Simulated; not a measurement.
**Magnetic state of CrTe4Au from several starts**

Does CrTe4Au prefer parallel or opposed moments?

Method: PBEsol with U = 3.5 eV on Cr d; plane-wave spin-polarised DFT, collinear, default PAW files, self-consistent single point.

## Step 1: Set-up

The structure is monoclinic, space group P2/m (No. 10). The conventional cell has a = 5.608 Å, b = 4.042 Å, c = 7.573 Å, α = 90.00°, β = 91.10°, γ = 90.00°. Nearest to Cr lie 6 Te at 2.75 to 2.77 Å. Te has 2 Au at 2.69 Å and 1 Cr at 2.75 Å nearest. Nearest to Te lie 2 Cr at 2.77 Å and 1 Te at 2.85 Å and 1 Au at 3.32 Å. Nearest to Au lie 6 Te at 2.69 to 3.32 Å. Farther neighbours and most contacts between anions are not listed.

## Step 2: Run 1 (ferro +)

The density is converged from the given moments; the state reached depends on that start.

All moments start parallel, the simplest order.

input.yaml

```yaml
crystal:
  lattice:
    - [5.6078991734, 0.0, 0.0]
    - [0.0, 4.04164281, 0.0]
    - [-0.1448778543, 0.0, 7.5716833563]
  atoms:
    - { symbol: Cr, position: [0.0, 0.5, 0.5], spin: 3.0 }
    - { symbol: Te, position: [0.78514469, 0.5, 0.16999537] }
    - { symbol: Te, position: [0.70268527, 0.0, 0.61605974] }
    - { symbol: Te, position: [0.21485531, 0.5, 0.83000463] }
    - { symbol: Te, position: [0.29731473, 0.0, 0.38394026] }
    - { symbol: Au, position: [0.0, 0.0, 0.0] }
magnetization:
  spin_polarized: true
kpoints:
  mp_grid: { grid: [6, 8, 4] }
hamiltonian:
  xc: pbesol
  hubbard: { sites: [{ species: Cr, l: d, u_eff: 3.5 }] }
scf:
  occupations: { method: fermi_dirac, width: 0.05 }
checkpoint:
  write: ground.run
  compress: false
  write_wavefunctions: false
  write_every: 100000
```

The run is started by

```console
$ dft run input.yaml --threads 4 --pin off --max-ram 15360MiB --backend cpu --events-out ev --progress --plain --runs-dir out
```

Numbers of over 12 decimals in the logs are rounded to 6 here.

What it wrote:

```text
Cr: projections on atomic orbitals take those of the free atom [Ne] 3s2 3p6 3d5 4s1, of charge +0.00 (hamiltonian.pseudopotentials.projection_atoms); the dataset's partial waves leave at most 7.0e-7 of an orbital's norm unspanned inside its sphere
Te: projections on atomic orbitals take those of the free atom [Kr] 4d10 5s2 5p4, of charge +0.00 (hamiltonian.pseudopotentials.projection_atoms); the dataset's partial waves leave at most 7.8e-6 of an orbital's norm unspanned inside its sphere
Au: projections on atomic orbitals take those of the free atom [Kr 4d10 4f14] 5s2 5p6 5d10 6s1, of charge +0.00 (hamiltonian.pseudopotentials.projection_atoms); the dataset's partial waves leave at most 9.9e-5 of an orbital's norm unspanned inside its sphere
Engine: dft, aarch64-unknown-linux-gnu
Pseudopotentials: kind: paw
Pseudopotential: Cr, paw, valence charge 14, recommended cutoff 420 eV (normal), Cr.paw
Pseudopotential: Te, paw, valence charge 16, recommended cutoff 420 eV (normal), Te.paw
Pseudopotential: Au, paw, valence charge 19, recommended cutoff 420 eV (normal), Au.paw
Functional definition: PBEsol
  exchange = pbesol_x
  correlation = pbesol_c
Crystal: 6 atoms, lattice volume = 171.613 Å³
Basis set: ecut = 420 eV, 3389 PW (Γ)
Bands: 60, of which v1, the nominal top of the filled ones, is band 49 counted from 1 (48 counted from 0)
Symmetry: 4 space group operations
Space group: P2/m (ITA 10), of the structure as read, at distance tolerance 5.6e-5 Å
Magnetic group: BNS 10.42 (UNI 49), of the structure as read, at distance tolerance 5.6e-5 Å
k-points: 70 of 192
Non-local potential: Cr, projectors of the file, l = 0: 3, l = 1: 2, l = 2: 3, l = 3: 1
Non-local potential: Te, projectors of the file, l = 0: 2, l = 1: 2, l = 2: 2, l = 3: 2
Non-local potential: Au, projectors of the file, l = 0: 3, l = 1: 2, l = 2: 2, l = 3: 1
PAW form: soft (Blöchl's): semilocal exchange-correlation on the pseudo side does not see the compensation charge
PAW frozen core: Cr, regenerated for the run's functional, and the local potential with it (the file was generated under x = pbe(κ = 0.804, μ = 0.219515), c = pbe(β = 0.066725))
PAW frozen core: Te, regenerated for the run's functional, and the local potential with it (the file was generated under x = pbe(κ = 0.804, μ = 0.219515), c = pbe(β = 0.066725))
PAW frozen core: Au, regenerated for the run's functional, and the local potential with it (the file was generated under x = pbe(κ = 0.804, μ = 0.219515), c = pbe(β = 0.066725))
PAW one-centre angular grid: Cr, 590 points (default); XC on 64 Gauss nodes
PAW one-centre angular grid: Te, 590 points (default); XC on 64 Gauss nodes
PAW one-centre angular grid: Au, 590 points (default); XC on 64 Gauss nodes
Initial density: superposition of atomic densities (chi_scale 0.1, normalization cell, long waves kept (reshape's long-wave potential 0.33 eV rms))
Starting moments: Σ|m| = 3 μB on 1 of 6 sites
Initial wavefunctions: pseudopotential atomic-orbital guess
Functional: x = pbesol(κ = 0.804, μ = 0.123457), c = pbesol(β = 0.046)
SCF iter   1: F=—  HF=-43977.064880 eV  |F-HF|=—  |Δ(HF+E_count)|=         —  Δρ=1.67e-1 (↑1.34e-1 ↓1.67e-1)  dr2=4.54e2  dr2_m=1.74e0  M=1.647 μB ∫|m|=2.201 μB  β_m=0.30  ethr=3.10e-3  ⟨swp⟩=7.2  Hψ=32928  notcnv=0  defer=29
preconditioner: auto → Kerker (q_TF=auto, 2.481 Å⁻¹)  [metal: Δε(μ)=0.003 eV  Ē_g=7.867 eV  σ=0.050 eV  W_gap=0.01  n_scr=42 (ndim 8)  ℏωp=18.1 eV  f_vac=0.039  D(μ)=8.38/eV (n_scr^D=76)]
spin=Collinear: Kerker preconditioning applied to the charge; magnetization (m = ρ↑ − ρ↓) channel mixes plain (no charge-response kernel on spin).
SCF iter   2: F=—  HF=-43965.367294 eV  |F-HF|=—  |Δ(HF+E_count)|=    1.17e1  Δρ=1.11e-1 (↑1.11e-1 ↓4.99e-2)  dr2=4.78e1  dr2_m=1.74e0  M=1.711 μB ∫|m|=2.262 μB  β_m=0.30  ethr=3.10e-3  ⟨swp⟩=4.6  Hψ=22443  notcnv=0  defer=342
SCF iter   3: F=—  HF=-43960.751305 eV  |F-HF|=—  |Δ(HF+E_count)|=    4.62e0  Δρ=3.20e-2 (↑2.13e-2 ↓3.20e-2)  dr2=4.08e0  dr2_m=6.33e-1  M=3.021 μB ∫|m|=3.819 μB  β_m=1.00  ethr=3.10e-3  ⟨swp⟩=3.6  Hψ=18891  notcnv=0  defer=453
SCF iter   4: F=—  HF=-43960.906268 eV  |F-HF|=—  |Δ(HF+E_count)|=   1.55e-1  Δρ=1.34e-2 (↑1.34e-2 ↓1.23e-2)  dr2=2.82e0  dr2_m=1.02e-1  M=3.120 μB ∫|m|=4.303 μB  β_m=1.00  ethr=3.10e-3  ⟨swp⟩=2.1  Hψ=13212  notcnv=0  defer=444
SCF iter   5: F=—  HF=-43960.749818 eV  |F-HF|=—  |Δ(HF+E_count)|=   1.56e-1  Δρ=6.68e-3 (↑6.68e-3 ↓4.96e-3)  dr2=7.73e-1  dr2_m=1.21e-2  M=3.095 μB ∫|m|=4.479 μB  β_m=0.30  ethr=2.90e-3  ⟨swp⟩=2.9  Hψ=16941  notcnv=0  defer=443
Mixer restart at iter 5: flushing history
spin-set hold released at iteration 5 (site moments contracting): the magnetisation degrees of freedom join the quasi-Newton model from the next iteration; the mixer history was flushed
SCF iter   6: F=—  HF=-43960.886144 eV  |F-HF|=—  |Δ(HF+E_count)|=   1.36e-1  Δρ=3.80e-3 (↑3.80e-3 ↓3.60e-3)  dr2=4.21e-1  dr2_m=5.79e-3  M=3.090 μB ∫|m|=4.507 μB  β_m=0.60  ethr=7.96e-4  ⟨swp⟩=2.2  Hψ=9905  notcnv=0  defer=447
SCF iter   7: F=—  HF=-43961.043026 eV  |F-HF|=—  |Δ(HF+E_count)|=   1.57e-1  Δρ=7.17e-3 (↑7.17e-3 ↓1.40e-3)  dr2=2.63e-1  dr2_m=2.01e-2  M=3.119 μB ∫|m|=4.679 μB  β_m=0.53  ethr=4.34e-4  ⟨swp⟩=2.8  Hψ=10645  notcnv=0  defer=455
SCF iter   8: F=—  HF=-43961.021931 eV  |F-HF|=—  |Δ(HF+E_count)|=   2.11e-2  Δρ=1.36e-3 (↑1.12e-3 ↓1.36e-3)  dr2=6.12e-2  dr2_m=6.52e-4  M=3.097 μB ∫|m|=4.669 μB  β_m=0.66  ethr=2.71e-4  ⟨swp⟩=2.7  Hψ=11214  notcnv=0  defer=436
SCF iter   9: F=—  HF=-43961.014615 eV  |F-HF|=—  |Δ(HF+E_count)|=   7.32e-3  Δρ=7.62e-4 (↑7.62e-4 ↓6.17e-4)  dr2=2.15e-2  dr2_m=1.19e-4  M=3.099 μB ∫|m|=4.701 μB  β_m=0.83  ethr=6.31e-5  ⟨swp⟩=2.0  Hψ=9234  notcnv=0  defer=433
[...]
SCF 1 converged in 17 iterations: F = -43961.012453 eV  dr2 = 9.20e-9
  greatest PAW one-centre occupation: 1.001 electrons in one spin orbital (limit 2), on the Au atom at site 5 (counted from 0), in its partial waves of l = 0
Symmetry: 2 space group operations
k-points: 100 of 192
Initial density: read from a saved state, or passed on in memory by an earlier SCF of this step, an earlier step, the calling program or the single point that the run made first
Starting moments: Σ|m| = 3 μB on 1 of 6 sites; this step starts from the density that it was given
[...]
preconditioner: auto → Kerker (q_TF=auto, 2.481 Å⁻¹)  [metal: Δε(μ)=0.002 eV  Ē_g=8.704 eV  σ=0.050 eV  W_gap=0.01  n_scr=42 (ndim 8)  ℏωp=18.1 eV  f_vac=0.049  D(μ)=1.22/eV (n_scr^D=4)]
spin=Collinear: Kerker preconditioning applied to the charge; magnetization (m = ρ↑ − ρ↓) channel mixes plain (no charge-response kernel on spin).
[...]
SCF iter   4: F=—  HF=-43961.012484 eV  |F-HF|=—  |Δ(HF+E_count)|=   2.45e-3  Δρ=1.00e-4 (↑1.00e-4 ↓7.44e-5)  dr2=1.71e-4  dr2_m=2.49e-6  M=3.096 μB ∫|m|=4.702 μB  ethr=1.03e-6  ⟨swp⟩=1.0  Hψ=26571  notcnv=0
SCF iter   5: F=—  HF=-43961.012454 eV  |F-HF|=—  |Δ(HF+E_count)|=   3.03e-5  Δρ=1.67e-5 (↑1.67e-5 ↓1.58e-5)  dr2=2.57e-6  dr2_m=2.77e-8  M=3.096 μB ∫|m|=4.701 μB  ethr=1.76e-7  ⟨swp⟩=1.0  Hψ=24912  notcnv=0
SCF iter   6: F=-43961.012453 eV  HF=-43961.012453 eV  |F-HF|=2.27e-8  |Δ(HF+E_count)|=   5.21e-7  Δρ=1.49e-6 (↑1.49e-6 ↓1.44e-6)  dr2=2.45e-8  dr2_m=2.84e-10  M=3.096 μB ∫|m|=4.701 μB  ethr=1.03e-10  ⟨swp⟩=2.1  Hψ=28926  notcnv=0
SCF iter   7: F=-43961.012453 eV  HF=-43961.012453 eV  |F-HF|=2.34e-8  |Δ(HF+E_count)|=  1.75e-10  Δρ=1.50e-6 (↑1.50e-6 ↓1.46e-6)  dr2=2.52e-8  dr2_m=2.96e-10  M=3.096 μB ∫|m|=4.701 μB  ethr=2.52e-11  ⟨swp⟩=1.9  Hψ=38339  notcnv=0
SCF 2 converged in 7 iterations: F = -43961.012453 eV  dr2 = 2.52e-8
SCF iter   1: F=—  HF=-43960.474599 eV  |F-HF|=—  |Δ(HF+E_count)|=         —  Δρ=1.42e-2 (↑1.42e-2 ↓1.66e-4)  dr2=3.78e-1  dr2_m=7.88e-2  M=3.131 μB ∫|m|=4.309 μB  ethr=1.03e-6  ⟨swp⟩=1.2  Hψ=61399  notcnv=0
preconditioner: auto → Kerker (q_TF=auto, 2.481 Å⁻¹)  [metal: Δε(μ)=0.008 eV  Ē_g=8.704 eV  σ=0.050 eV  W_gap=0.04  n_scr=42 (ndim 8)  ℏωp=18.1 eV  f_vac=0.049  D(μ)=1.27/eV (n_scr^D=4)]
spin=Collinear: Kerker preconditioning applied to the charge; magnetization (m = ρ↑ − ρ↓) channel mixes plain (no charge-response kernel on spin).
SCF iter   2: F=—  HF=-43961.013443 eV  |F-HF|=—  |Δ(HF+E_count)|=         —  Δρ=1.91e-3 (↑1.91e-3 ↓6.10e-4)  dr2=1.58e-2  dr2_m=7.39e-4  M=3.104 μB ∫|m|=4.732 μB  ethr=1.03e-6  ⟨swp⟩=1.1  Hψ=33307  notcnv=0
SCF iter   3: F=—  HF=-43961.012647 eV  |F-HF|=—  |Δ(HF+E_count)|=   7.96e-4  Δρ=3.01e-4 (↑2.99e-4 ↓3.01e-4)  dr2=1.35e-3  dr2_m=1.58e-5  M=3.097 μB ∫|m|=4.707 μB  ethr=1.03e-6  ⟨swp⟩=1.0  Hψ=24714  notcnv=0
SCF iter   4: F=—  HF=-43961.012455 eV  |F-HF|=—  |Δ(HF+E_count)|=   1.91e-4  Δρ=4.04e-5 (↑4.04e-5 ↓2.51e-5)  dr2=1.74e-5  dr2_m=5.43e-7  M=3.096 μB ∫|m|=4.701 μB  ethr=1.03e-6  ⟨swp⟩=1.0  Hψ=17360  notcnv=0
SCF iter   5: F=-43961.012453 eV  HF=-43961.012453 eV  |F-HF|=2.69e-8  |Δ(HF+E_count)|=   2.13e-6  Δρ=2.13e-6 (↑2.13e-6 ↓1.78e-6)  dr2=2.90e-8  dr2_m=6.48e-10  M=3.096 μB ∫|m|=4.701 μB  ethr=1.03e-10  ⟨swp⟩=3.0  Hψ=24778  notcnv=0
SCF iter   6: F=-43961.012453 eV  HF=-43961.012453 eV  |F-HF|=2.72e-8  |Δ(HF+E_count)|=  1.02e-10  Δρ=2.15e-6 (↑2.15e-6 ↓1.80e-6)  dr2=2.94e-8  dr2_m=6.61e-10  M=3.096 μB ∫|m|=4.701 μB  ethr=2.99e-11  ⟨swp⟩=1.3  Hψ=27213  notcnv=0
SCF 3 converged in 6 iterations: F = -43961.012453 eV  dr2 = 2.94e-8
an SCF from another whole filling of 1 corrected shell (1 electron), with 2 of the crystal's symmetry operations given up (100 k-points in place of 70), reached no lower state that the run goes on to. This is no proof of a minimum. Whole fillings of corrected shells: 2 of 2 tried, 0 with no close
SCF converged after 17 iterations
Magnetization: 3.0963 μB (50.0481 up, 46.9519 down)
Absolute magnetization: 4.7085 μB (∫|ρ↑−ρ↓|, with the PAW one-centre terms)
Spin contamination: 0.5632 ħ² per cell (⟨S²⟩ above its minimum at these occupations)
Per-site moments (μB) at R_I (Å): [(3.507901, 1.135858), (-0.074941, 1.110858), (-0.155996, 1.144063), (-0.074941, 1.110858), (-0.155996, 1.144063), (0.00205012, 1.110858)]
Free energy (F): -43961.012453 eV
Harris-Foulkes:  -43961.012453 eV  (|F-HF|=3.23e-9)
Internal energy: -43961.002006 eV  (E = F + TS)
E sigma→0 (E₀):  -43961.007230 eV
Entropy (-TS):   -0.010447 eV (-1.741 meV/atom)
Fermi energy:    9.844333 eV
--- Per-component energies (eV) ---
  E_band       = -1670.727106
  E_kinetic    = 1668.578553
  E_local      = -9923.895746  (includes V_loc(G=0)·N_el)
  E_nonlocal   = -1069.457313
  E_hartree    = 5327.367386
  E_xc         = -856.545103
  E_vxc        = -865.967868  (∫ρ·V_xc dr)
  E_hubbard    = 1.544578  (on-site DFT+U / exact-exchange correction)
  E_vhub       = -5.432091  (the Hubbard potential's part of the band-sum identity)
  E_paw        = -29075.814740  (= ΣΔE_a)
  E_vpaw       = -2129.289774  (= ΣTr[D̂ρ^β])
  E_aug_tail   = 0.001079  (compensation charges beyond the density's cutoff)
  E_ewald      = -10034.749439
  E_core_change = 1.968739  (= ΣΔE_core)
  E_smearing   = -0.010447  (= −TS)
  E_closure    = 0.000000  (closes the sum)
  Σ components = -43961.012453   (vs F -43961.012453, Δ=0.00e0)
Occupation matrices written to <dir>
```

Elapsed: 5.5 min, on 4 threads of Arm Neoverse V2, shared host; peak memory 4.8 GiB; 22 min of CPU time.

The column dr2 measures how far the density is from self-consistency, as an energy; F and HF (Harris–Foulkes) agree once it is small.

Site moment by atom:

```
atom  site moment (μB)
 Cr1              3.51
 Te2             -0.07
 Te3             -0.16
 Te4             -0.07
 Te5             -0.16
 Au6              0.00
```

The run ends ferromagnetic, with moments up to 3.51 μB.

## Step 3: Order 2, typed as antiferro q=(0,1/2,0) +−

Wavevectors q are in fractions of the reciprocal vectors of the first cell as typed.

Now an order with opposed moments, at the same cutoff and smearing.

The shells start from the occupation matrices of the lowest run so far, in the hope that the orders share one orbital state.

This order needs a doubled cell of 12 atoms.

input.yaml

```yaml
crystal:
  lattice:
    - [5.6078991734, 0.0, 0.0]
    - [0.0, 8.08328562, 0.0]
    - [-0.1448778543, 0.0, 7.5716833563]
  atoms:
    - { symbol: Cr, position: [0.0, 0.25, 0.5], spin: 3.0 }
    - { symbol: Cr, position: [0.0, 0.75, 0.5], spin: -3.0 }
    - { symbol: Te, position: [0.78514469, 0.25, 0.16999537] }
    - { symbol: Te, position: [0.78514469, 0.75, 0.16999537] }
    - { symbol: Te, position: [0.70268527, 0.0, 0.61605974] }
    - { symbol: Te, position: [0.70268527, 0.5, 0.61605974] }
    - { symbol: Te, position: [0.21485531, 0.25, 0.83000463] }
    - { symbol: Te, position: [0.21485531, 0.75, 0.83000463] }
    - { symbol: Te, position: [0.29731473, 0.0, 0.38394026] }
    - { symbol: Te, position: [0.29731473, 0.5, 0.38394026] }
    - { symbol: Au, position: [0.0, 0.0, 0.0] }
    - { symbol: Au, position: [0.0, 0.5, 0.0] }
magnetization:
  spin_polarized: true
kpoints:
  mp_grid: { grid: [6, 4, 4] }
hamiltonian:
  xc: pbesol
  hubbard:
    occupation_matrices:
      a0_more:
        matrix:
          - [0.822, 0.1377, 0.0, -0.0223, 0.0]
          - [0.1377, 0.8669, 0.0, 0.0242, 0.0]
          - [0.0, 0.0, 0.9414, 0.0, -0.091]
          - [-0.0223, 0.0242, 0.0, 0.9798, 0.0]
          - [0.0, 0.0, -0.091, 0.0, 0.7577]
      a0_less:
        matrix:
          - [0.135, -0.0787, 0.0, 0.0198, 0.0]
          - [-0.0787, 0.0994, 0.0, -0.0069, 0.0]
          - [0.0, 0.0, 0.0556, 0.0, 0.0586]
          - [0.0198, -0.0069, 0.0, 0.0399, 0.0]
          - [0.0, 0.0, 0.0586, 0.0, 0.1714]
    sites:
      - { site: 0, l: d, u_eff: 3.5, starting_ns: [{ spin: up, occupation_matrix: a0_more }, { spin: down, occupation_matrix: a0_less }] }
      - { site: 1, l: d, u_eff: 3.5, starting_ns: [{ spin: up, occupation_matrix: a0_less }, { spin: down, occupation_matrix: a0_more }] }
scf:
  occupations: { method: fermi_dirac, width: 0.05 }
  lower_state_search: "off"
checkpoint:
  write: ground.run
  compress: false
  write_wavefunctions: false
  write_every: 100000
```

What it wrote:

```text
[...]
Crystal: 12 atoms, lattice volume = 343.226 Å³
Basis set: ecut = 420 eV, 6751 PW (Γ)
Bands: 120, of which v1, the nominal top of the filled ones, is band 97 counted from 1 (96 counted from 0)
Symmetry: 4 space group operations
[...]
k-points: 42 of 96
[...]
Starting moments: Σ|m| = 6 μB on 2 of 12 sites
Starting magnetic order: antiferromagnet; a translation exchanges its spin sublattices: spin-degenerate at every k-point
[...]
SCF iter   1: F=—  HF=-87951.742224 eV  |F-HF|=—  |Δ(HF+E_count)|=         —  Δρ=1.37e-1 (↑1.37e-1 ↓1.37e-1)  dr2=7.70e2  dr2_m=1.48e0  M=0.000 μB ∫|m|=4.722 μB  β_m=0.30  ethr=3.10e-3  ⟨swp⟩=6.5  Hψ=19228  notcnv=0  defer=155
[...]
SCF iter  16: F=—  HF=-87922.039991 eV  |F-HF|=—  |Δ(HF+E_count)|=   4.67e-4  Δρ=5.15e-5 (↑5.15e-5 ↓5.15e-5)  dr2=4.12e-6  dr2_m=6.63e-6  M=0.000 μB ∫|m|=9.187 μB  β_m=0.30  ethr=1.34e-8  ⟨swp⟩=2.0  Hψ=8751  notcnv=0  defer=469
[...]
spin-set hold released at iteration 16 (site moments' squared step at or under half its running peak, from the soft ceiling on): the magnetisation degrees of freedom join the quasi-Newton model from the next iteration; the mixer history was flushed
SCF iter  17: F=—  HF=-87922.040344 eV  |F-HF|=—  |Δ(HF+E_count)|=   3.52e-4  Δρ=1.01e-4 (↑1.01e-4 ↓1.01e-4)  dr2=1.99e-5  dr2_m=2.92e-5  M=0.000 μB ∫|m|=9.193 μB  β_m=0.61  ethr=2.13e-9  ⟨swp⟩=2.0  Hψ=8614  notcnv=0  defer=474
[...]
SCF iter  22: F=-87922.040893 eV  HF=-87922.040893 eV  |F-HF|=3.32e-9  |Δ(HF+E_count)|=   4.09e-8  Δρ=9.66e-7 (↑9.66e-7 ↓9.66e-7)  dr2=1.14e-8  dr2_m=1.15e-9  M=0.000 μB ∫|m|=9.221 μB  ethr=4.49e-11  ⟨swp⟩=1.0  Hψ=13303  notcnv=0
SCF 1 converged in 22 iterations: F = -87922.040893 eV  dr2 = 1.14e-8
[...]
SCF converged after 22 iterations
an eigenvalue changed by more than its tolerance at an iteration that met the thresholds in force, so the SCF went on 1 time: the last check found none over its tolerance
Magnetization: 0.0000 μB (97.0000 up, 97.0000 down)
Absolute magnetization: 9.2479 μB (∫|ρ↑−ρ↓|, with the PAW one-centre terms)
[...]
Per-site moments (μB) at R_I (Å): [(3.516498, 1.135858), (-3.516498, 1.135858), (-0.101764, 1.110858), (0.101764, 1.110858), (1.6469404223947196e-17, 1.144063), (1.0055668100359674e-16, 1.144063), (-0.101764, 1.110858), (0.101764, 1.110858), (-3.0042246935860304e-17, 1.144063), (1.4944268462856625e-17, 1.144063), (-4.833666638036893e-17, 1.110858), (5.289496063809651e-17, 1.110858)]
Free energy (F): -87922.040893 eV
[...]
Internal energy: -87922.023492 eV  (E = F + TS)
E sigma→0 (E₀):  -87922.032193 eV
Entropy (-TS):   -0.017401 eV (-1.450 meV/atom)
Fermi energy:    9.912065 eV
[...]
--- Specified on-site occupations, and those of the state reported ---
  electrons in the specified blocks: 9.7382 specified, 9.7271 found
  site 1 (l=d) ↑: largest change of an orbital's occupation 0.0122; electrons 0.5013 specified, 0.4925 found; spectral distance 0.0125
  site 0 (l=d) ↓: largest change of an orbital's occupation 0.0122; electrons 0.5013 specified, 0.4925 found; spectral distance 0.0125
[...]
Occupation matrices written to <dir>
```

Wall time 63 s (4 threads); peak memory 3.1 GiB.

Site moment by atom:

| atom | site moment (μB) |
| --- | --- |
| Cr1 | 3.52 |
| Cr2 | -3.52 |
| Te3 | -0.10 |
| Te4 | 0.10 |
| Te5 | 0.00 |
| Te6 | 0.00 |
| Te7 | -0.10 |
| Te8 | 0.10 |
| Te9 | 0.00 |
| Te10 | 0.00 |
| Au11 | 0.00 |
| Au12 | 0.00 |

The run ends antiferromagnetic, with moments up to 3.52 μB, 1.33 meV an atom below the first run in free energy.

(Continued in part 2 of 2.)

[Logs and program files are shortened in this print: banners, set-up blocks, solver, clock and traceback lines can be left out without a mark of their own.]

[Logs are printed without paths, hosts, clocks, repeated set-up lines and the standing remarks that a program may print on its own settings, such as how far it seeks lower states.]

[Hosts, paths, dates, database ids (printed as entryN), source tags and the programs' standing remarks are cut or masked in the printed files.]

[Where a cell is said to come from a database of computed structures, the database is the Materials Project.]
